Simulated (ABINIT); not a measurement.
# Li3OBr (Pm-3m): G0W0 in ABINIT against the screening cutoff in the self-energy, part 2 of 2

Wanted: the cheapest screening cutoff in the self-energy that holds the gap of Li3OBr (Pm-3m).

ABINIT 10.8.3; LDA and many-body steps on it, plane waves. Known limits of the many-body steps: not at the basis limit; no spin-orbit coupling; coarse k mesh.

So far. Step 2 (Screening, 2×2×2 mesh, 111 bands, screening to 176.9 eV): Local fields lower ε∞ by 11 %. On a Γ-centred mesh this coarse the value itself is usually too large, while a short band sum pulls it down. Step 5 (2.3 Ha): The gap on the mesh goes from 4.25 eV to 6.08 eV, a correction of +1.83 eV.

### 6. 3.2 Ha

Level of this step: G0W0 on LDA, plane waves, norm-conserving pseudopotentials (ABINIT).

The input, run.abi:

```
acell 3*1.0 Angstrom
rprim 
  3.948643000000 0.000000000000 0.000000000000
  0.000000000000 3.948643000000 0.000000000000
  0.000000000000 0.000000000000 3.948643000000
ntypat 3
znucl 3 35 8
natom 5
typat 1 1 1 2 3
xred 
  0.500000000000 0.000000000000 0.000000000000
  0.000000000000 0.000000000000 0.500000000000
  0.000000000000 0.500000000000 0.000000000000
  0.500000000000 0.500000000000 0.500000000000
  0.000000000000 0.000000000000 0.000000000000
pp_dirpath "pseudos"
pseudos "Li.upf, Br.upf, O.upf"
ecut 36
ngkpt 2 2 2
nshiftk 1
shiftk 0 0 0
kptopt 1
chksymbreak 0
istwfk *1
occopt 1
irdwfk 1
optdriver 4
nband 111
gwcalctyp 0
ecutsigx 36
symsigma 1
nkptgw 2
kptgw 
  0.5000000000 0.5000000000 0.0000000000
  0.0000000000 0.0000000000 0.0000000000
bdgw 
  10 13
  9 14
ecuteps 3.2
irdscr 1
ppmodel 1
indata_prefix "in"
outdata_prefix "out"
tmpdata_prefix "tmp"
```

The run is started by

```
> OMP_NUM_THREADS=1 mpirun -n 4 abinit run.abi > log
```

Output:

```text
.Version 10.8.3 of ABINIT. v10.8.2 released Aug 2026.

 Symmetries : space group Pm -3 m (#221); Bravais cP (primitive cubic)
[... echo of the input left out ...]
== DATASET  1 ==================================================================
-   mpi_nproc: 4, omp_nthreads: 1 (-1 if OMP is not activated)

--- !DatasetInfo
iteration_state: {dtset: 1, }
dimensions: {natom: 5, nkpt: 4, mband: 111, nsppol: 1, nspinor: 1, nspden: 1, mpw: 4337, }
cutoff_energies: {ecut:  36.0, pawecutdg:  -1.0, }
[...]
Band     E0 <VxcDFT>   SigX SigC(E0)      Z dSigC/dE  Sig(E)    E-E0       E
[...]
13   8.012  -8.680  -3.736  -3.774   0.832  -0.202  -7.706   0.974   8.986
       14   8.012  -8.680  -3.736  -3.774   0.832  -0.202  -7.706   0.974   8.986

== END DATASET(S) ==============================================================
================================================================================

 -outvars: echo values of variables after computation  --------
           etotal      0.0000000000E+00
            nband         111
             nkpt           4
          spgroup         221
 [... the other variables as echoed above ...]

 Calculation completed.
```

The job ended after 6.7 s (4 MPI ranks of Arm Neoverse N1, shared host; peak memory 0.55 GiB).

Numbers from this step:

| Quantity | Value |
| --- | --- |
| G0W0 gap on the points computed | 6.053 eV |
| starting gap on the mesh | 4.253 eV |
| k of the valence top | 0.5, 0.5, 0 |
| k of the conduction bottom | 0.5, 0.5, 0 |
| least direct G0W0 gap on the computed points | 6.053 eV |

Against the run before, the gap moves by −0.028 eV.

### 7. 4.9 Ha

run.abi, as its differences from that of step 6:

```diff
@@ -38,3 +38,3 @@
   9 14
-ecuteps 3.2
+ecuteps 4.9
 irdscr 1
```

Output:

```text
.Version 10.8.3 of ABINIT. v10.8.2 released Aug 2026.

 Symmetries : space group Pm -3 m (#221); Bravais cP (primitive cubic)
[... echo of the input left out ...]
== DATASET  1 ==================================================================
-   mpi_nproc: 4, omp_nthreads: 1 (-1 if OMP is not activated)

--- !DatasetInfo
iteration_state: {dtset: 1, }
dimensions: {natom: 5, nkpt: 4, mband: 111, nsppol: 1, nspinor: 1, nspden: 1, mpw: 4337, }
cutoff_energies: {ecut:  36.0, pawecutdg:  -1.0, }
[...]
Band     E0 <VxcDFT>   SigX SigC(E0)      Z dSigC/dE  Sig(E)    E-E0       E
[...]
13   8.012  -8.680  -3.736  -3.761   0.832  -0.202  -7.695   0.985   8.997
       14   8.012  -8.680  -3.736  -3.761   0.832  -0.202  -7.695   0.985   8.997

== END DATASET(S) ==============================================================
================================================================================

 -outvars: echo values of variables after computation  --------
           etotal      0.0000000000E+00
            nband         111
             nkpt           4
          spgroup         221
 [... the other variables as echoed above ...]

 Calculation completed.
```

Wall time 9.7 s (4 MPI ranks); peak memory 0.58 GiB.

Numbers from this step:

| Item | Value |
| --- | --- |
| G0W0 gap on the points computed | 6.029 eV |
| starting gap on the mesh | 4.253 eV |
| k of the valence top | 0.5, 0.5, 0 |
| k of the conduction bottom | 0.5, 0.5, 0 |
| least direct G0W0 gap on the computed points | 6.029 eV |

Against the run before, the gap moves by −0.024 eV.

### 8. 6.5 Ha

run.abi, as its differences from that of step 7:

```diff
@@ -38,3 +38,3 @@
   9 14
-ecuteps 4.9
+ecuteps 6.5
 irdscr 1
```

Output:

```text
.Version 10.8.3 of ABINIT. v10.8.2 released Aug 2026.

 Symmetries : space group Pm -3 m (#221); Bravais cP (primitive cubic)
[... echo of the input left out ...]
== DATASET  1 ==================================================================
-   mpi_nproc: 4, omp_nthreads: 1 (-1 if OMP is not activated)

--- !DatasetInfo
iteration_state: {dtset: 1, }
dimensions: {natom: 5, nkpt: 4, mband: 111, nsppol: 1, nspinor: 1, nspden: 1, mpw: 4337, }
cutoff_energies: {ecut:  36.0, pawecutdg:  -1.0, }
[...]
Band     E0 <VxcDFT>   SigX SigC(E0)      Z dSigC/dE  Sig(E)    E-E0       E
[...]
13   8.012  -8.680  -3.736  -3.756   0.832  -0.202  -7.692   0.989   9.001
       14   8.012  -8.680  -3.736  -3.756   0.832  -0.202  -7.692   0.989   9.001

== END DATASET(S) ==============================================================
================================================================================

 -outvars: echo values of variables after computation  --------
           etotal      0.0000000000E+00
            nband         111
             nkpt           4
          spgroup         221
 [... the other variables as echoed above ...]

 Calculation completed.
```

Wall time 18 s (4 MPI ranks); peak memory 0.71 GiB; 70 s of CPU time.

This step gave:

* G0W0 gap on the points computed: 6.012 eV
* starting gap on the mesh: 4.253 eV
* k of the valence top: 0.5, 0.5, 0
* k of the conduction bottom: 0.5, 0.5, 0
* least direct G0W0 gap on the computed points: 6.012 eV

Against the run before, the gap moves by −0.017 eV.

### 9. The runs together

Times are wall times on 4 MPI ranks of Arm Neoverse N1, shared host, good to a factor of about two. A run's time includes the screening step that it read.

| run | mesh | bands | screening cutoff (eV) | DFT gap (eV) | gap on the mesh (eV) | direct (eV) | ε∞ used | time |
| --- | --- | --- | --- | --- | --- | --- | --- | --- |
| 0.7 Ha | 2×2×2 | 111 | 19 | 4.253 | 7.578 | 7.578 | 4.48 | 19 s |
| 1.3 Ha | 2×2×2 | 111 | 35.4 | 4.253 | 6.503 | 6.503 | 4.48 | 19 s |
| 2.3 Ha | 2×2×2 | 111 | 62.6 | 4.253 | 6.081 | 6.081 | 4.48 | 20 s |
| 3.2 Ha | 2×2×2 | 111 | 87.1 | 4.253 | 6.053 | 6.053 | 4.48 | 21 s |
| 4.9 Ha | 2×2×2 | 111 | 133.3 | 4.253 | 6.029 | 6.029 | 4.48 | 24 s |
| 6.5 Ha | 2×2×2 | 111 | 176.9 | 4.253 | 6.012 | 6.012 | 4.48 | 32 s |

### 10. Summary of results

```
0.7 Ha       : 7.578 eV
1.3 Ha       : 6.503 eV
2.3 Ha       : 6.081 eV
3.2 Ha       : 6.053 eV
4.9 Ha       : 6.029 eV
6.5 Ha       : 6.012 eV
known limits : not at the basis limit; no spin-orbit coupling; coarse k mesh
```

**Reading.** The setting moved: screening cutoff in the self-energy. From 0.7 Ha to 6.5 Ha the gap moves by −1.57 eV. The last step still moves it by −0.017 eV. Bands and screening cutoff are coupled, so a series along one setting does not show full convergence. Bands and cutoff are finite, so the gap is not at the basis limit. The miss can reach some tenths of an eV and take either sign; the mesh is an error of its own. In the G0W0 runs levels were corrected at 2 k points alone, so a gap called «on the mesh» is the least over those, and an edge elsewhere would be missed. The 2×2×2 mesh is coarse for this cell, which bears on the long-range parts of exchange and screening. The many-body steps are scalar-relativistic: spin-orbit coupling is not in them.

[Paths, hosts, dates, memory and timing lines, banners, echoed tables and standing remarks are left out of the program output.]

[Logs are printed without paths, hosts, clocks, repeated set-up lines and the standing remarks that a program may print on its own settings, such as how far it seeks lower states.]

[Runs of the session that timed out or met a known fault of the program may be left out.]

[Hosts, paths, dates, database ids (printed as entryN), source tags and the programs' standing remarks are cut or masked in the printed files.]

[G0W0 gaps are taken among the corrected bands and points alone; a level outside them can change the order at an edge.]

[Where the unnamed code stands beside ABINIT at settings called matched, ABINIT's density can come from a denser mesh and the files from another edition; pairs whose starting gaps differed by over 0.03 eV were left out, so agreement reads better than it is.]
